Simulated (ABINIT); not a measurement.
Planning a run of ABINIT 10.8.3 on K2Te (Fm-3m). The input:

```
acell 3*1.0 Angstrom
rprim 
  0.000000000000 4.076000000000 4.076000000000
  4.076000000000 0.000000000000 4.076000000000
  4.076000000000 4.076000000000 0.000000000000
ntypat 2
znucl 19 52
natom 3
typat 1 1 2
xred 
  0.250000000000 0.250000000000 0.250000000000
  0.750000000000 0.750000000000 0.750000000000
  0.000000000000 0.000000000000 0.000000000000
pp_dirpath "pseudos"
pseudos "K.upf, Te.upf"
ecut 39
ngkpt 2 2 2
nshiftk 1
shiftk 0 0 0
kptopt 1
chksymbreak 0
iscf -2
irdden 1
istwfk *1
nband 82
nbdbuf 6
tolwfr 1e-09
nstep 60
prtvol 0
indata_prefix "in"
outdata_prefix "out"
tmpdata_prefix "tmp"
```

The database entry behind the starting cell differs from later determinations by our own check (0.1 to 0.3 % short, probably kX units), so it need not match the best structure at ambient conditions.

```sh
OMP_NUM_THREADS=2 mpirun -n 3 abinit run.abi > log
```

**Question.** Estimate wall time and host memory on 3 MPI ranks of Arm Neoverse V1, shared host.

It took 18 s; on shared hardware allow 9.2 s to 37 s. Peak host memory was 0.33 GiB.

[Paths, hosts, dates, memory and timing lines, banners, echoed tables and standing remarks are left out of the program output.]

[Logs are printed without paths, hosts, clocks, repeated set-up lines and the standing remarks that a program may print on its own settings, such as how far it seeks lower states.]

[Runs of the session that timed out or met a known fault of the program may be left out.]

[Hosts, paths, dates, database ids (printed as entryN), source tags and the programs' standing remarks are cut or masked in the printed files.]

[G0W0 gaps are taken among the corrected bands and points alone; a level outside them can change the order at an edge.]

[Where the unnamed code stands beside ABINIT at settings called matched, ABINIT's density can come from a denser mesh and the files from another edition; pairs whose starting gaps differed by over 0.03 eV were left out, so agreement reads better than it is.]
